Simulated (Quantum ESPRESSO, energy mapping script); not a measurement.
# NaNiO2: energy mapping under PBE+U (6 eV), QE, GBRV

Aim: the exchange couplings of NaNiO2 from the energies of a few collinear orders, and the ordering temperature that they give.

Method: PBE with U = 6 eV on Ni d, ortho-atomic projectors; plane waves, U on orthogonalised atomic orbitals unless named otherwise, collinear spin, no spin–orbit coupling, in Quantum ESPRESSO 7.5.

### Step 1. Starting point

It takes space group C2/m (No. 12, monoclinic). Conventional cell: a = 5.330 Å, b = 2.860 Å, c = 5.590 Å, α = 90.00°, β = 110.50°, γ = 90.00°. Na has 6 O at 2.29 to 2.34 Å nearest. Nearest to Ni lie 6 O at 1.95 to 2.17 Å. Nearest to O lie 3 Ni at 1.95 to 2.17 Å and 3 Na at 2.29 to 2.34 Å. Farther neighbours and most contacts between anions are not listed.

The U corrects the self-interaction that lets semilocal functionals spread d and f electrons too far. Its value here is typed, not computed. These runs use Quantum ESPRESSO.

### Step 2. A first run with parallel moments

One run in the crystal's own cell, under PBE with U = 4.5 eV on Ni d, ortho-atomic projectors, Quantum ESPRESSO with GBRV potentials, shows which elements keep a moment. Transition or f elements with 0.3 μB or more enter the spin model; moments induced on other atoms do not.

File pw.in:

```
&control
  calculation = 'scf'
  prefix = 'pw'
  outdir = './tmp/'
  pseudo_dir = './pseudo/'
  verbosity = 'low'
/
&system
  ibrav = 0
  nat = 4
  ntyp = 3
  ecutwfc = 45
  ecutrho = 360
  nbnd = 30
  occupations = 'smearing'
  smearing = 'fd'
  degauss = 0.00367493
  nspin = 2
  starting_magnetization(1) = 0.1111
/
&electrons
  conv_thr = 1.0e-08
  electron_maxstep = 120
  mixing_beta = 0.3
  mixing_mode = 'plain'
/
ATOMIC_SPECIES
  Ni 58.6934 Ni.upf
  Na 22.9898 Na.upf
  O 15.9990 O.upf
CELL_PARAMETERS angstrom
  2.66500000 -1.43000000 0.00000000
  2.66500000 1.43000000 0.00000000
  -1.95765926 0.00000000 5.23599754
ATOMIC_POSITIONS crystal
  Ni 0.00000000 0.00000000 0.00000000
  Na 0.50000000 0.50000000 0.50000000
  O 0.27800000 0.27800000 0.79500000
  O 0.72200000 0.72200000 0.20500000
K_POINTS automatic
  10 10 5 0 0 0
HUBBARD {ortho-atomic}
U Ni-3d 4.5
```

The run is started by

```sh
$ OMP_NUM_THREADS=1 mpirun -n 8 pw.x -nk 8 -in pw.in > pw.out
```

Output:

```text
Program PWSCF v.7.5 starts
[...]
unit-cell volume          =     269.3142 (a.u.)^3
     number of atoms/cell      =            4
[...]
number of electrons       =        39.00
     number of Kohn-Sham states=           30
     kinetic-energy cutoff     =      45.0000  Ry
     charge density cutoff     =     360.0000  Ry
     scf convergence threshold =      1.0E-08
[...]
Exchange-correlation= SLA  PW   PBE  PBE
[...]
Hubbard projectors: ortho-atomic
     Hubbard parameters of DFT+U (Dudarev formulation) in eV:
[...]
atomic species   magnetization
[...]
4 Sym. Ops., with inversion, found
[...]
number of k points=   141  Fermi-Dirac smearing, width (Ry)=  0.0037
[...]
Number of occupied Hubbard levels =    8.0000
     Atomic wfc used for Hubbard projectors are orthogonalized
[...]
iteration #  1     ecut=    45.00 Ry     beta= 0.30
[...]
Number of occupied Hubbard levels =    6.0019
     total energy              =    -500.17837817 Ry
     estimated scf accuracy    <      11.09794005 Ry
     total magnetization       =     3.28 Bohr mag/cell
     absolute magnetization    =     3.33 Bohr mag/cell
     iteration #  2     ecut=    45.00 Ry     beta= 0.30
[...]
total energy              =    -502.16989831 Ry
     estimated scf accuracy    <       7.45731610 Ry
     total magnetization       =     0.72 Bohr mag/cell
     absolute magnetization    =     0.74 Bohr mag/cell
     iteration #  3     ecut=    45.00 Ry     beta= 0.30
[...]
total energy              =    -502.94913215 Ry
     estimated scf accuracy    <       0.59952209 Ry
     total magnetization       =     2.82 Bohr mag/cell
     absolute magnetization    =     2.83 Bohr mag/cell
[...]
total energy              =    -503.12612590 Ry
[...]
iteration # 18     ecut=    45.00 Ry     beta= 0.30
[...]
total energy              =    -503.12612603 Ry
     estimated scf accuracy    <       0.00000002 Ry
     total magnetization       =     1.00 Bohr mag/cell
     absolute magnetization    =     1.22 Bohr mag/cell
     iteration # 19     ecut=    45.00 Ry     beta= 0.30
[...]
Magnetic moment per site  (integrated on atomic sphere of radius R)
     atom   1 (R=0.266)  charge= 15.2743  magn=  0.9676
     atom   2 (R=0.312)  charge=  7.9744  magn=  0.0017
     atom   3 (R=0.266)  charge=  5.3271  magn=  0.0001
     atom   4 (R=0.266)  charge=  5.3271  magn=  0.0001
     End of self-consistent calculation
     =================== HUBBARD OCCUPATIONS ===================
     ------------------------ ATOM    1 ------------------------
     Tr[ns(  1)] (up, down, total) =   4.58796  3.60075  8.18871
     Atomic magnetic moment for atom   1 =   0.98721
     SPIN  1
     eigenvalues:
       0.611  0.990  0.995  0.995  0.996
     eigenvectors (columns):
       0.000  0.365 -0.000  0.524 -0.770
       0.000  0.822 -0.000  0.208  0.531
[...]
occupation matrix ns (before diag.):
[...]
SPIN  2
     eigenvalues:
[...]
eigenvectors (columns):
[...]
occupation matrix ns (before diag.):
[...]
0.024 -0.365  0.000  0.700 -0.000
       0.000  0.000  0.292 -0.000  0.781
     Number of occupied Hubbard levels =    8.1887
     Number of k-points >= 100: set verbosity='high' to print the bands.
     the Fermi energy is     8.9499 ev
!    total energy              =    -503.12612606 Ry
     estimated scf accuracy    <          1.6E-09 Ry
     smearing contrib. (-TS)   =      -0.00004382 Ry
     internal energy E=F+TS    =    -503.12608223 Ry
     The total energy is F=E-TS. E is the sum of the following terms:
     one-electron contribution =    -345.36856212 Ry
     hartree contribution      =     191.52860976 Ry
     xc contribution           =     -64.53463474 Ry
     ewald contribution        =    -284.86759719 Ry
     Hubbard energy            =       0.11610205 Ry
     total magnetization       =     1.00 Bohr mag/cell
     absolute magnetization    =     1.22 Bohr mag/cell
     convergence has been achieved in  19 iterations
=------------------------------------------------------------------------------=
   JOB DONE.
=------------------------------------------------------------------------------=
```

Run time: 79 s. Hardware: 8 MPI ranks of Arm Neoverse N1, shared host; peak memory 0.88 GiB; 9.9 min of CPU time.

Spin moment in the sphere by atom:

```
atom  spin moment in the sphere (μB)
 Na1                           0.002
 Ni2                           0.968
  O3                           0.000
  O4                           0.000
```

The run ends ferromagnetic; Ni carries the moments.

### Step 3. Order 1: parallel, cell A of 8 atoms

Each cell gets its own parallel run on the same mesh, so that most of the mesh error cancels in the differences.

The potential files are GBRV's for PBE; pw.x takes the functional from them. The tables below number the atoms in the order of the source structure, while pw.in lists the atoms with a U first.

File pw.in:

```
&control
  calculation = 'scf'
  prefix = 'pw'
  outdir = './tmp/'
  pseudo_dir = './pseudo/'
  verbosity = 'low'
/
&system
  ibrav = 0
  nat = 8
  ntyp = 3
  ecutwfc = 45
  ecutrho = 360
  nbnd = 55
  occupations = 'smearing'
  smearing = 'fd'
  degauss = 0.00367493
  nspin = 2
  starting_magnetization(1) = 0.1111
/
&electrons
  conv_thr = 2.0e-08
  electron_maxstep = 120
  mixing_beta = 0.3
  mixing_mode = 'plain'
/
ATOMIC_SPECIES
  Ni 58.6934 Ni.upf
  Na 22.9898 Na.upf
  O 15.9990 O.upf
CELL_PARAMETERS angstrom
  2.66500000 -1.43000000 0.00000000
  -2.66500000 -4.29000000 0.00000000
  -0.70734074 1.43000000 -5.23599754
ATOMIC_POSITIONS crystal
  Ni 0.00000000 0.00000000 0.00000000
  Ni 0.50000000 0.50000000 0.00000000
  Na 0.25000000 0.75000000 0.50000000
  Na 0.75000000 0.25000000 0.50000000
  O 0.62200000 0.86100000 0.20500000
  O 0.12200000 0.36100000 0.20500000
  O 0.87800000 0.63900000 0.79500000
  O 0.37800000 0.13900000 0.79500000
K_POINTS automatic
  7 4 4 0 0 0
HUBBARD {ortho-atomic}
U Ni-3d 6
```

Output:

```text
[banner, memory and clock lines left out]
Program PWSCF v.7.5 starts
[...]
unit-cell volume          =     538.6284 (a.u.)^3
     number of atoms/cell      =            8
[...]
number of electrons       =        78.00
     number of Kohn-Sham states=           55
     kinetic-energy cutoff     =      45.0000  Ry
     charge density cutoff     =     360.0000  Ry
     scf convergence threshold =      2.0E-08
[...]
Exchange-correlation= SLA  PW   PBE  PBE
[...]
Hubbard projectors: ortho-atomic
     Hubbard parameters of DFT+U (Dudarev formulation) in eV:
[...]
atomic species   magnetization
[...]
2 Sym. Ops., with inversion, found
[...]
number of k points=    58  Fermi-Dirac smearing, width (Ry)=  0.0037
[...]
Number of occupied Hubbard levels =   16.0000
     Atomic wfc used for Hubbard projectors are orthogonalized
[...]
iteration #  1     ecut=    45.00 Ry     beta= 0.30
[...]
Number of occupied Hubbard levels =   12.1697
     total energy              =   -1000.67501395 Ry
     estimated scf accuracy    <      21.23592144 Ry
     total magnetization       =     6.55 Bohr mag/cell
     absolute magnetization    =     6.72 Bohr mag/cell
     iteration #  2     ecut=    45.00 Ry     beta= 0.30
[...]
total energy              =   -1004.30351971 Ry
     estimated scf accuracy    <      13.62190775 Ry
     total magnetization       =     1.76 Bohr mag/cell
     absolute magnetization    =     1.78 Bohr mag/cell
     iteration #  3     ecut=    45.00 Ry     beta= 0.30
[...]
total energy              =   -1005.78484224 Ry
     estimated scf accuracy    <       1.49061962 Ry
     total magnetization       =     5.97 Bohr mag/cell
     absolute magnetization    =     5.99 Bohr mag/cell
     iteration #  4     ecut=    45.00 Ry     beta= 0.30
[...]
total energy              =   -1005.99996488 Ry
     estimated scf accuracy    <       0.57812828 Ry
     total magnetization       =     3.17 Bohr mag/cell
     absolute magnetization    =     3.42 Bohr mag/cell
     iteration #  5     ecut=    45.00 Ry     beta= 0.30
[...]
total energy              =   -1006.08374043 Ry
     estimated scf accuracy    <       0.14606422 Ry
     total magnetization       =     3.24 Bohr mag/cell
     absolute magnetization    =     3.60 Bohr mag/cell
     iteration #  6     ecut=    45.00 Ry     beta= 0.30
[...]
total energy              =   -1006.13539132 Ry
     estimated scf accuracy    <       0.11697937 Ry
     total magnetization       =     2.02 Bohr mag/cell
     absolute magnetization    =     3.39 Bohr mag/cell
     iteration #  7     ecut=    45.00 Ry     beta= 0.30
[...]
total energy              =   -1006.16565206 Ry
     estimated scf accuracy    <       0.08010378 Ry
     total magnetization       =     2.00 Bohr mag/cell
     absolute magnetization    =     3.39 Bohr mag/cell
     iteration #  8     ecut=    45.00 Ry     beta= 0.30
[...]
total energy              =   -1006.17190458 Ry
     estimated scf accuracy    <       0.02697426 Ry
     total magnetization       =     2.00 Bohr mag/cell
     absolute magnetization    =     3.40 Bohr mag/cell
     iteration #  9     ecut=    45.00 Ry     beta= 0.30
[...]
total energy              =   -1006.17591127 Ry
     estimated scf accuracy    <       0.01037948 Ry
     total magnetization       =     2.00 Bohr mag/cell
     absolute magnetization    =     3.39 Bohr mag/cell
     iteration # 10     ecut=    45.00 Ry     beta= 0.30
[...]
total energy              =   -1006.17760076 Ry
     estimated scf accuracy    <       0.00322632 Ry
     total magnetization       =     2.00 Bohr mag/cell
     absolute magnetization    =     3.37 Bohr mag/cell
[...]
total energy              =   -1006.17925459 Ry
[...]
iteration # 18     ecut=    45.00 Ry     beta= 0.30
[...]
total energy              =   -1006.17925541 Ry
     estimated scf accuracy    <       0.00000041 Ry
     total magnetization       =     2.00 Bohr mag/cell
     absolute magnetization    =     3.08 Bohr mag/cell
     iteration # 19     ecut=    45.00 Ry     beta= 0.30
[...]
total energy              =   -1006.17925567 Ry
     estimated scf accuracy    <       0.00000021 Ry
     total magnetization       =     2.00 Bohr mag/cell
     absolute magnetization    =     3.08 Bohr mag/cell
     iteration # 20     ecut=    45.00 Ry     beta= 0.30
[...]
total energy              =   -1006.17925574 Ry
     estimated scf accuracy    <       0.00000012 Ry
     total magnetization       =     2.00 Bohr mag/cell
     absolute magnetization    =     3.08 Bohr mag/cell
     iteration # 21     ecut=    45.00 Ry     beta= 0.30
[...]
total energy              =   -1006.17925591 Ry
     estimated scf accuracy    <       0.00000004 Ry
     total magnetization       =     2.00 Bohr mag/cell
     absolute magnetization    =     3.08 Bohr mag/cell
     iteration # 22     ecut=    45.00 Ry     beta= 0.30
[...]
Magnetic moment per site  (integrated on atomic sphere of radius R)
     atom   1 (R=0.266)  charge= 15.2699  magn=  1.1684
     atom   2 (R=0.266)  charge= 15.2699  magn=  1.1684
     atom   3 (R=0.312)  charge=  7.9751  magn=  0.0007
     atom   4 (R=0.312)  charge=  7.9751  magn=  0.0007
     atom   5 (R=0.266)  charge=  5.3307  magn= -0.0964
     atom   6 (R=0.266)  charge=  5.3307  magn= -0.0964
     atom   7 (R=0.266)  charge=  5.3307  magn= -0.0964
     atom   8 (R=0.266)  charge=  5.3307  magn= -0.0964
     End of self-consistent calculation
     =================== HUBBARD OCCUPATIONS ===================
     ------------------------ ATOM    1 ------------------------
     Tr[ns(  1)] (up, down, total) =   4.68348  3.48045  8.16393
     Atomic magnetic moment for atom   1 =   1.20303
     SPIN  1
     eigenvalues:
       0.707  0.990  0.995  0.996  0.997
     eigenvectors (columns):
      -0.001  0.243  0.561 -0.030  0.791
       0.002  0.805  0.337 -0.024 -0.487
       0.834 -0.004  0.038  0.550 -0.004
       0.002  0.541 -0.753  0.055  0.370
      -0.552 -0.001  0.055  0.832 -0.007
     occupation matrix ns (before diag.):
       0.996 -0.002  0.000 -0.000 -0.000
      -0.002  0.992 -0.000 -0.003  0.000
       0.000 -0.000  0.795 -0.000  0.133
      -0.000 -0.003 -0.000  0.994  0.000
[...]
SPIN  2
     eigenvalues:
[...]
eigenvectors (columns):
[...]
occupation matrix ns (before diag.):
[...]
------------------------ ATOM    2 ------------------------
     Tr[ns(  2)] (up, down, total) =   4.68348  3.48045  8.16393
     Atomic magnetic moment for atom   2 =   1.20303
     SPIN  1
     eigenvalues:
[...]
eigenvectors (columns):
[...]
occupation matrix ns (before diag.):
[...]
SPIN  2
     eigenvalues:
[...]
eigenvectors (columns):
[...]
occupation matrix ns (before diag.):
       0.992  0.032 -0.000  0.026  0.000
       0.032  0.508  0.000 -0.391 -0.000
      -0.000  0.000  0.542  0.000  0.325
       0.026 -0.391  0.000  0.679 -0.000
       0.000 -0.000  0.325 -0.000  0.760
     Number of occupied Hubbard levels =   16.3279
     Number of k-points >= 100: set verbosity='high' to print the bands.
     the Fermi energy is     8.7633 ev
!    total energy              =   -1006.17925600 Ry
     estimated scf accuracy    <          4.5E-09 Ry
     smearing contrib. (-TS)   =      -0.00030410 Ry
     internal energy E=F+TS    =   -1006.17895191 Ry
     The total energy is F=E-TS. E is the sum of the following terms:
     one-electron contribution =    -690.61831404 Ry
     hartree contribution      =     383.01949637 Ry
     xc contribution           =    -129.11641935 Ry
     ewald contribution        =    -569.73519437 Ry
     Hubbard energy            =       0.27147948 Ry
     total magnetization       =     2.00 Bohr mag/cell
     absolute magnetization    =     3.08 Bohr mag/cell
     convergence has been achieved in  22 iterations
```

Run time: 2.8 min. Hardware: 8 MPI ranks; peak memory 1.2 GiB.

Spin moment in the sphere by atom:

| atom | spin moment in the sphere (μB) |
| --- | --- |
| Na1 | 0.00 |
| Na2 | 0.00 |
| Ni3 | 1.17 |
| Ni4 | 1.17 |
| O5 | -0.10 |
| O6 | -0.10 |
| O7 | -0.10 |
| O8 | -0.10 |

The run ends ferromagnetic.

### Step 4. Run 2 (compensated +−; cell A, 8 atoms)

Reversing part of the moments probes the couplings between the two sets.

pw.in: that of step 3 with these lines changed.

```diff
@@ -10,6 +10,6 @@
   nat = 8
-  ntyp = 3
+  ntyp = 4
   ecutwfc = 45
   ecutrho = 360
-  nbnd = 55
+  nbnd = 52
   occupations = 'smearing'
@@ -19,2 +19,3 @@
   starting_magnetization(1) = 0.1111
+  starting_magnetization(2) = -0.1111
 /
@@ -27,3 +28,4 @@
 ATOMIC_SPECIES
-  Ni 58.6934 Ni.upf
+  Ni1 58.6934 Ni.upf
+  Ni2 58.6934 Ni.upf
   Na 22.9898 Na.upf
@@ -35,4 +37,4 @@
 ATOMIC_POSITIONS crystal
-  Ni 0.00000000 0.00000000 0.00000000
-  Ni 0.50000000 0.50000000 0.00000000
+  Ni1 0.00000000 0.00000000 0.00000000
+  Ni2 0.50000000 0.50000000 0.00000000
   Na 0.25000000 0.75000000 0.50000000
@@ -46,2 +48,3 @@
 HUBBARD {ortho-atomic}
-U Ni-3d 6
+U Ni1-3d 6
+U Ni2-3d 6
```

Output:

```text
[banner, memory and clock lines left out]
Program PWSCF v.7.5 starts
[...]
unit-cell volume          =     538.6284 (a.u.)^3
     number of atoms/cell      =            8
[...]
number of electrons       =        78.00
     number of Kohn-Sham states=           52
     kinetic-energy cutoff     =      45.0000  Ry
     charge density cutoff     =     360.0000  Ry
     scf convergence threshold =      2.0E-08
[...]
Exchange-correlation= SLA  PW   PBE  PBE
[...]
Hubbard projectors: ortho-atomic
     Hubbard parameters of DFT+U (Dudarev formulation) in eV:
[...]
atomic species   magnetization
[...]
2 Sym. Ops., with inversion, found
[...]
number of k points=    58  Fermi-Dirac smearing, width (Ry)=  0.0037
[...]
Number of occupied Hubbard levels =   16.0000
     Atomic wfc used for Hubbard projectors are orthogonalized
[...]
iteration #  1     ecut=    45.00 Ry     beta= 0.30
[...]
Number of occupied Hubbard levels =   12.2320
     total energy              =   -1000.83901064 Ry
     estimated scf accuracy    <      20.79081934 Ry
     total magnetization       =     0.00 Bohr mag/cell
     absolute magnetization    =     6.40 Bohr mag/cell
     iteration #  2     ecut=    45.00 Ry     beta= 0.30
[...]
total energy              =   -1004.34478075 Ry
     estimated scf accuracy    <      13.05902649 Ry
     total magnetization       =     0.00 Bohr mag/cell
     absolute magnetization    =     1.34 Bohr mag/cell
     iteration #  3     ecut=    45.00 Ry     beta= 0.30
[...]
total energy              =   -1005.83962704 Ry
     estimated scf accuracy    <       1.51587009 Ry
     total magnetization       =     0.00 Bohr mag/cell
     absolute magnetization    =     5.41 Bohr mag/cell
[...]
iteration # 98     ecut=    45.00 Ry     beta= 0.30
[...]
iteration # 99     ecut=    45.00 Ry     beta= 0.30
[...]
iteration #100     ecut=    45.00 Ry     beta= 0.30
[...]
iteration #101     ecut=    45.00 Ry     beta= 0.30
[...]
iteration #102     ecut=    45.00 Ry     beta= 0.30
[...]
iteration #119     ecut=    45.00 Ry     beta= 0.30
[...]
total energy              =   -1006.04873427 Ry
     estimated scf accuracy    <       0.00000483 Ry
     total magnetization       =    -0.01 Bohr mag/cell
     absolute magnetization    =     4.35 Bohr mag/cell
     iteration #120     ecut=    45.00 Ry     beta= 0.30
[...]
total energy              =   -1006.04874156 Ry
     estimated scf accuracy    <       0.00000269 Ry
     total magnetization       =    -0.00 Bohr mag/cell
     absolute magnetization    =     4.35 Bohr mag/cell
     End of self-consistent calculation
     convergence NOT achieved after 120 iterations: stopping
```

Run time: 13 min. Hardware: 8 MPI ranks; peak memory 1.3 GiB.

The run stopped without converging, so none of its numbers is a property of the system.

(Part 1 of 2 ends here.)

[Logs and program files are shortened in this print: banners, set-up blocks, solver, clock and traceback lines can be left out without a mark of their own.]

[Logs are printed without paths, hosts, clocks, repeated set-up lines and the standing remarks that a program may print on its own settings, such as how far it seeks lower states.]

[Hosts, paths, dates, database ids (printed as entryN), source tags and the programs' standing remarks are cut or masked in the printed files.]

[Where a cell is said to come from a database of computed structures, the database is the Materials Project.]
